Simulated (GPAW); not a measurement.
# Energy-loss spectra of Mg2NCl at finite momentum

What would EELS show for Mg2NCl at finite q?

Calculated with GPAW 26.7.0; DFT, PBE, plane-wave PAW (GPAW data sets), scalar-relativistic, RPA, finite momentum transfer.

Most raw output is cut from this account.

### 1. The structure

The structure is trigonal, space group R-3m (No. 166). The conventional cell has a = 3.321 Å, b = 3.321 Å, c = 18.009 Å, α = 90.00°, β = 90.00°, γ = 120.00°. Nearest to Cl lie 6 Mg at 2.76 Å. Nearest to Mg lie 3 N at 2.17 Å and 3 Cl at 2.76 Å and 3 Mg at 2.79 Å. Nearest to N lie 6 Mg at 2.17 Å. Farther neighbours and most contacts between anions are not listed.

As a file:

```cif
data_structure
_symmetry_space_group_name_H-M 'P 1'
_symmetry_Int_Tables_number 1
_cell_length_a 6.3018
_cell_length_b 6.3018
_cell_length_c 6.3018
_cell_angle_alpha 30.558
_cell_angle_beta 30.558
_cell_angle_gamma 30.558
_cell_volume 57.35
loop_
_atom_site_label
_atom_site_type_symbol
_atom_site_fract_x
_atom_site_fract_y
_atom_site_fract_z
_atom_site_occupancy
Cl1 Cl 0.00000 0.00000 0.00000 1
Mg2 Mg 0.77719 0.77719 0.77719 1
Mg3 Mg 0.22282 0.22282 0.22282 1
N4 N 0.50000 0.50000 0.50000 1
```

### 2. Ground state

The self-consistent density comes first; it also tells whether there is a gap, which decides the occupations and the need for a Drude term.

This step: DFT, PBE, plane-wave PAW (GPAW data sets), scalar-relativistic, ground state (GPAW 26.7.0).

gs.py

```python
from ase import Atoms
from ase.dft.bandgap import bandgap
from gpaw import GPAW, PW, FermiDirac

atoms = Atoms(['Cl', 'Mg', 'Mg', 'N'],
              cell=[[1.660666616095, 0.958786317820, 6.002977000003],
                    [-1.660666616095, 0.958786317820, 6.002977000003],
                    [0.000000000000, -1.917572635690, 6.002976999995]],
              scaled_positions=[[0.000000000000, 0.000000000000, 0.000000000000],
                                [0.777185000000, 0.777185000000, 0.777185000000],
                                [0.222815000000, 0.222815000000, 0.222815000000],
                                [0.500000000000, 0.500000000000, 0.500000000000]],
              pbc=[True, True, True])
atoms.calc = GPAW(mode=PW(450), xc='PBE', kpts={'size': (8, 8, 8), 'gamma': True},
                  occupations=FermiDirac(0.05), maxiter=150, txt='gs.txt')
print('energy (eV)', atoms.get_potential_energy())
print('Fermi level (eV)', atoms.calc.get_fermi_level())
print('valence electrons', atoms.calc.get_number_of_electrons())
print('gap (eV)', bandgap(atoms.calc, output=None)[0])
print('direct gap (eV)', bandgap(atoms.calc, direct=True, output=None)[0])
atoms.calc.write('gs.gpw')
```

The run is started by

```console
OMP_NUM_THREADS=1 python gs.py
```

It took 37 s on 1 thread of Intel Xeon 6975P-C (Granite Rapids), shared host; peak memory 0.23 GiB.

This step gave:

* energy: -16.94 eV
* Fermi energy: 6.294 eV
* gap on the k-mesh: 2.162 eV
* direct gap on the mesh: 2.169 eV
* electrons: 32

There is a gap, 2.16 eV on this mesh (points off the mesh can give less).

### 3. Bands for the response

The response needs many more empty bands than the density does.

This step: DFT, PBE, plane-wave PAW (GPAW data sets), scalar-relativistic, bands at fixed density (GPAW 26.7.0).

nscf.py

```python
from ase.dft.bandgap import bandgap
from gpaw import GPAW, FermiDirac

calc = GPAW('gs.gpw').fixed_density(kpts={'size': (10, 10, 10), 'gamma': True}, nbands=51, convergence={'bands': 45},
                                    occupations=FermiDirac(0.001), txt='nscf.txt')
print('gap (eV)', bandgap(calc, output=None)[0])
print('direct gap (eV)', bandgap(calc, direct=True, output=None)[0])
print('top band over the Fermi level (eV)', min(calc.get_eigenvalues(kpt=k)[44] for k in range(len(calc.get_ibz_k_points()))) - calc.get_fermi_level())
calc.write('full.gpw', mode='all')
```

The run is started by

```console
OMP_NUM_THREADS=1 python nscf.py
```

Wall time 2.3 min (1 thread); peak memory 0.36 GiB.

This step gave:

* gap on the k-mesh: 2.161 eV

### 4. Loss at finite momentum

The inverse dielectric function at finite momentum is what electrons and inelastic X-rays measure.

This step: DFT, PBE, plane-wave PAW (GPAW data sets), scalar-relativistic, RPA, finite momentum transfer (GPAW 26.7.0).

eels.py

```python
import numpy as np
from gpaw.response.df import DielectricFunction

df = DielectricFunction('full.gpw', frequencies={'type': 'nonlinear', 'domega0': 0.03, 'omega2': 8},
                        ecut=50,
                        eta=0.15,
                        nbands=45,
                        txt='df.txt')
for i, q_c in enumerate([[0.0000000000, 0.1000000000, 0.0000000000], [0.0000000000, 0.2000000000, 0.0000000000], [0.0000000000, 0.3000000000, 0.0000000000], [0.0000000000, 0.5000000000, 0.0000000000], [0.0000000000, 0.8000000000, 0.0000000000], [0.0000000000, 1.0000000000, 0.0000000000]]):
    df.get_eels_spectrum(xc='RPA', q_c=np.array(q_c), filename=f'eels_{i}.csv')
```

The run is started by

```console
OMP_NUM_THREADS=1 python eels.py
```

The job ended after 5.6 min (1 thread; peak memory 0.32 GiB).

Read-outs, printed or worked out from the files:

| Item | Value |
| --- | --- |
| centre of weight of the strongest loss peak in the window | 19.20 eV |

The momentum lies along (-0.86, 0.49, 0.16); shown as far as the bands summed reach, 27 eV; sum at mesh points, not converged in k. Loss function −Im 1/ε(q,E) against energy loss; read off at these points:

| energy loss (eV) | q = 0.22 Å⁻¹ | q = 0.44 Å⁻¹ | q = 0.66 Å⁻¹ | q = 1.11 Å⁻¹ | q = 1.77 Å⁻¹ |
| --- | --- | --- | --- | --- | --- |
| 0.0 | 0 | 0 | 0 | 0 | 0 |
| 1.0 | 0.00142 | 0.00112 | 9.3e-4 | 6.8e-4 | 4.7e-4 |
| 2.0 | 0.00390 | 0.00263 | 0.00205 | 0.00148 | 0.00101 |
| 3.0 | 0.0351 | 0.00960 | 0.00412 | 0.00261 | 0.00193 |
| 4.0 | 0.0426 | 0.0337 | 0.0133 | 0.00659 | 0.00427 |
| 5.0 | 0.0759 | 0.0572 | 0.0525 | 0.0280 | 0.0168 |
| 6.0 | 0.134 | 0.128 | 0.0976 | 0.0566 | 0.0432 |
| 7.0 | 0.160 | 0.134 | 0.132 | 0.107 | 0.0661 |
| 8.0 | 0.172 | 0.153 | 0.136 | 0.129 | 0.0886 |
| 9.0 | 0.197 | 0.210 | 0.185 | 0.156 | 0.125 |
| 10.0 | 0.244 | 0.232 | 0.252 | 0.202 | 0.159 |
| 11.0 | 0.306 | 0.268 | 0.257 | 0.309 | 0.187 |
| 12.0 | 0.357 | 0.356 | 0.285 | 0.267 | 0.257 |
| 13.0 | 0.422 | 0.405 | 0.380 | 0.296 | 0.266 |
| 14.0 | 0.462 | 0.483 | 0.485 | 0.380 | 0.309 |
| 15.0 | 0.678 | 0.644 | 0.613 | 0.539 | 0.299 |
| 16.0 | 0.912 | 0.895 | 0.777 | 0.523 | 0.282 |
| 17.0 | 1.23 | 1.14 | 1.01 | 0.659 | 0.304 |
| 18.0 | 1.67 | 1.50 | 1.22 | 0.752 | 0.335 |
| 19.0 | 1.88 | 1.55 | 1.29 | 0.744 | 0.350 |
| 19.4 | 1.96 | 1.66 | 1.51 | 0.715 | 0.343 |
| 19.8 | 1.86 | 1.78 | 1.49 | 0.667 | 0.372 |
| 20.0 | 1.91 | 1.74 | 1.42 | 0.679 | 0.376 |
| 21.0 | 1.37 | 1.35 | 1.09 | 0.721 | 0.367 |
| 22.0 | 0.917 | 0.898 | 0.908 | 0.720 | 0.352 |
| 23.0 | 0.885 | 0.954 | 0.970 | 0.801 | 0.439 |
| 24.0 | 0.936 | 0.910 | 0.952 | 0.859 | 0.478 |
| 25.0 | 0.863 | 0.920 | 0.944 | 0.940 | 0.527 |
| 25.4 | 0.842 | 0.881 | 0.948 | 0.969 | 0.560 |
| 26.0 | 0.764 | 0.806 | 0.853 | 0.939 | 0.556 |
| 27.0 | 0.774 | 0.752 | 0.814 | 0.930 | 0.617 |

The loss function −Im 1/ε(q,E) (q = 0.22 Å⁻¹) has its highest peak at 19.4 eV.

### 5. Summary of results

```
centre of weight of the strongest loss peak in the window (loss at finite momentum, q = 0.22 per Å) : 19.2 eV
```

**Reading.** At q = 0.22 Å⁻¹ the loss function has distinct maxima near 19.5 eV and 24.1 eV. Heights and fine structure depend on the k-mesh and the broadening typed. The window ends at 27 eV, and stronger loss can lie above it. Excitons are missing, and the PBE gap shifts the onset of loss.

[Machine, clock and banner lines and Python warnings are left out of the logs.]

[Logs are printed without paths, hosts, clocks, repeated set-up lines and the standing remarks that a program may print on its own settings, such as how far it seeks lower states.]

[Hosts, paths, dates, database ids (printed as entryN), source tags and the programs' standing remarks are cut or masked in the printed files.]
